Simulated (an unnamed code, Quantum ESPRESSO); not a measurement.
# BN (F-43m): converging a phonon run, part 2 of 2

Wanted: convergence of the phonon frequencies of BN (F-43m).

Quantum ESPRESSO 7.5; DFT PBE, scalar-relativistic, plane waves, PseudoDojo norm-conserving pseudopotentials.

So far. Step 12 (Linear response at Γ, alpha_mix 0.9): The highest optical mode without the LO-TO term lies at 1029.3 cm⁻¹, +0.0 from the run before; 20 response iterations. Step 21 (Zone-centre response, conv_thr 1e-10 Ry): The highest optical mode without the LO-TO term lies at 1029.3 cm⁻¹, -0.0 from the run before; 22 response iterations. The relaxed cell has a = 3.623 Å (conventional setting).

## (23) Zone-centre response, conv_thr 1e-12 Ry

It starts from a fresh copy of the ground state of step 22.

Input file ph.in:

```
phonons
&INPUTPH
  prefix = 'x'
  outdir = './tmp'
  fildyn = 's.dyn'
  tr2_ph = 1.0d-18
  epsil  = .true.
/
0.000000000000 0.000000000000 0.000000000000
```

The run is started by

```
$ OMP_NUM_THREADS=1 mpirun -n 2 ph.x -nk 2 -in ph.in > ph.out
```

Hardware: 2 MPI ranks of Intel Xeon Platinum 8375C at 2.90GHz (Ice Lake), shared host.

The highest optical mode without the LO-TO term lies at 1029.3 cm⁻¹, -0.0 from the run before; 22 response iterations.

## (24) The series together: conv_thr

No sum rule. Series, by row:

| conv_thr (Ry) | mode 1 (cm⁻¹) | mode 2 (cm⁻¹) | mode 3 (cm⁻¹) | mode 4 (cm⁻¹) | mode 5 (cm⁻¹) | mode 6 (cm⁻¹) | mean ε∞ | pressure (GPa) |
| --- | --- | --- | --- | --- | --- | --- | --- | --- |
| 1.00e-4 | -87.43 | -87.43 | -87.43 | 1027 | 1027 | 1027 | 4.565 | -0.57 |
| 1.00e-6 | 23.01 | 23.01 | 23.01 | 1029 | 1029 | 1029 | 4.55 | 0.06 |
| 1.00e-8 | 12.62 | 12.62 | 12.62 | 1029 | 1029 | 1029 | 4.551 | 0.03 |
| 1.00e-10 | 6.3 | 6.3 | 6.3 | 1029 | 1029 | 1029 | 4.551 | 0.02 |
| 1.00e-12 | 1.39 | 1.39 | 1.39 | 1029 | 1029 | 1029 | 4.551 | 0.02 |

Shifts of the modes along the series. The frequency less that of the tightest run, optical mode 1 by log10 conv_thr:

| log10 conv_thr | frequency less that of the tightest run, optical mode 1 (cm⁻¹) |
| --- | --- |
| -12.00 | 0 |
| -10.00 | 0.01 |
| -8.00 | 0.04 |
| -6.00 | 0.16 |
| -4.00 | -2.73 |

The optical modes lie up to 2.7 cm⁻¹ from the reference run of the series, and 0.01 cm⁻¹ in the run next to it. These are the frequencies of ph.x before the sum rule.

## (25) Cross-check with the unnamed code

A second program on the same cell, potentials, cutoff and meshes tests the implementation of the phonon response, not its convergence. Its field response is summed in its own way. Its k mesh is centred on Γ.

This step: DFT PBE, scalar-relativistic, plane waves, PseudoDojo norm-conserving pseudopotentials (unnamed code).

Input file input.yaml:

```yaml
crystal:
  lattice:
    - [-1.8116642968, 0.0, 1.8116642968]
    - [0.0, 1.8116642968, 1.8116642968]
    - [-1.8116642968, 1.8116642968, 0.0]
  atoms:
    - { symbol: B, position: [0.0, 0.0, 0.0] }
    - { symbol: "N", position: [0.75, 0.75, 0.75] }
kpoints:
  mp_grid: { grid: [12, 12, 12] }
hamiltonian:
  xc: pbe
  pseudopotentials: { kind: nc, accuracy: standard }
scf:
  occupations: { method: fixed }
output:
  eigenvalues: true
basis:
  ecutwfc: 1142.878
phonons:
  method: dfpt
  dielectric: true
  rigid_motions: translations
```

The run is started by

```
$ dft run input.yaml --threads 2 --pin off --max-ram 4096MiB --backend cpu --events-out ev --progress --plain --runs-dir out
```

It took 18 s on 2 threads; peak memory 0.68 GiB; 35 s of CPU time.

Numbers from this step:

```
sum-rule residual before enforcement    : 1.95e-4 eV/Å²
miss of the charge sum rule             : 1.57e-6 e
mean high-frequency dielectric constant : 4.550
```

Transverse modes. Lines of the infrared spectrum (strongest = 100):

| position (cm⁻¹) | label | IR intensity ((D/Å)²/amu), degenerate modes summed, relative |
| --- | --- | --- |
| 1029 | T2 | 100 |

## (26) The two compared: QE PseudoDojo and the unnamed code, PseudoDojo

Worked out from the results:

```yaml
root_mean_square_difference: 0.01 cm⁻¹
largest_difference: 0.01 cm⁻¹
```

Frequencies side by side, by row:

| q (reciprocal lattice) | mode | QE PseudoDojo (cm⁻¹) | unnamed code, PseudoDojo (cm⁻¹) |
| --- | --- | --- | --- |
| 0 0 0 | 1 | 0 | 0 |
| 0 0 0 | 2 | 0 | 0 |
| 0 0 0 | 3 | 0 | 0 |
| 0 0 0 | 4 | 1029 | 1029 |
| 0 0 0 | 5 | 1029 | 1029 |
| 0 0 0 | 6 | 1029 | 1029 |

The two runs side by side. Further quantities:

| quantity | QE PseudoDojo | unnamed code, PseudoDojo |
| --- | --- | --- |
| mean ε∞ | 4.551 | 4.55 |
| largest Born charge in size (e; the first before, the second after the charge sum rule) | 1.91 | 1.91 |
| summed IR intensity ((D/Å)²/amu) | 41.39 | 41.39 |

At the zone centre the largest difference (acoustic modes at Γ apart) is 9.7e-4 % of the highest mode.

## (27) Outcome

- space group after relaxation: F-43m
- volume per atom: 5.95 Å³
- gap on the k-mesh: 4.53 eV
- highest optical zone-centre mode (no LO-TO term): 1029 cm⁻¹
- highest mode moved by the LO-TO term: 1266 cm⁻¹
- mean high-frequency dielectric constant: 4.55
- largest Born charge in size (third of the trace): 1.91 e
- mean static dielectric constant: 6.89
- imaginary optical modes at the zone centre (no q mesh in this session): none
- shift between the two tightest values of conv_thr: 0.0100 cm⁻¹
- largest difference from the unnamed code, PseudoDojo: 0.01 cm⁻¹

In words: The step to the tightest conv_thr moves no mode (acoustic ones at Γ apart) by more than 0.05 cm⁻¹, and from conv_thr 1e-6 on these modes hold within 1 cm⁻¹ of the tightest run. Over the series in conv_thr the highest listed mode runs from 1026.6 to 1029.5 cm⁻¹. Over the series in alpha_mix the highest listed mode runs from 1029.3 to 1029.3 cm⁻¹. At the PBE level the optical modes of BN (F-43m) at the zone centre (no LO-TO term) lie at 1029 cm⁻¹. Along the directions run, the highest mode that the macroscopic field moves lies at 1266 cm⁻¹. Lattice motion raises the mean dielectric constant from 4.551 to 6.886. The Lyddane-Sachs-Teller relation holds: (ωLO/ωTO)² is 1.51 and ε₀/ε∞ is 1.51. QE PseudoDojo and the unnamed code, PseudoDojo agree to 0.01 cm⁻¹ (9.7e-4 % of the highest mode compared) on all solved modes but the acoustic ones at Γ, without the LO-TO term. These are harmonic frequencies at zero temperature: anharmonic shifts and linewidths and thermal expansion are left out. The structure comes from a database and need not be the phase that is stable at ambient conditions.

Calculation against experiment:

| quantity | measured | PBE PseudoDojo norm-conserving, Quantum ESPRESSO | PBE PseudoDojo norm-conserving |
| --- | --- | --- | --- |
| lattice constant a (Å) | 3.6152 | 3.623 (+0.2 %) | - |
| Raman mode, TO mode at zone centre (cm⁻¹) | 1053.93 | 1029 (-2.3 %) | 1029 (-2.3 %) |

Measured values from arxiv:cond-mat/0702656 (2007).

**Verdict.** The lattice constant a is off by +0.2 %: good agreement. The Raman mode is off by -2.3 % at PBE PseudoDojo norm-conserving, Quantum ESPRESSO: good agreement. The grades are ours: good and fair within 0.7 and 1.5 % for the lattice constant a and 3 and 7 % for the Raman mode. For lattice constants and Raman mode the calculation has a static lattice, without zero-point motion or thermal expansion (measured at up to 300 K).

[Host names and launcher messages were left out of these logs when they were recorded.]

[Logs are printed without paths, hosts, clocks, repeated set-up lines and the standing remarks that a program may print on its own settings, such as how far it seeks lower states.]

[Hosts, paths, dates, database ids (printed as entryN), source tags and the programs' standing remarks are cut or masked in the printed files.]
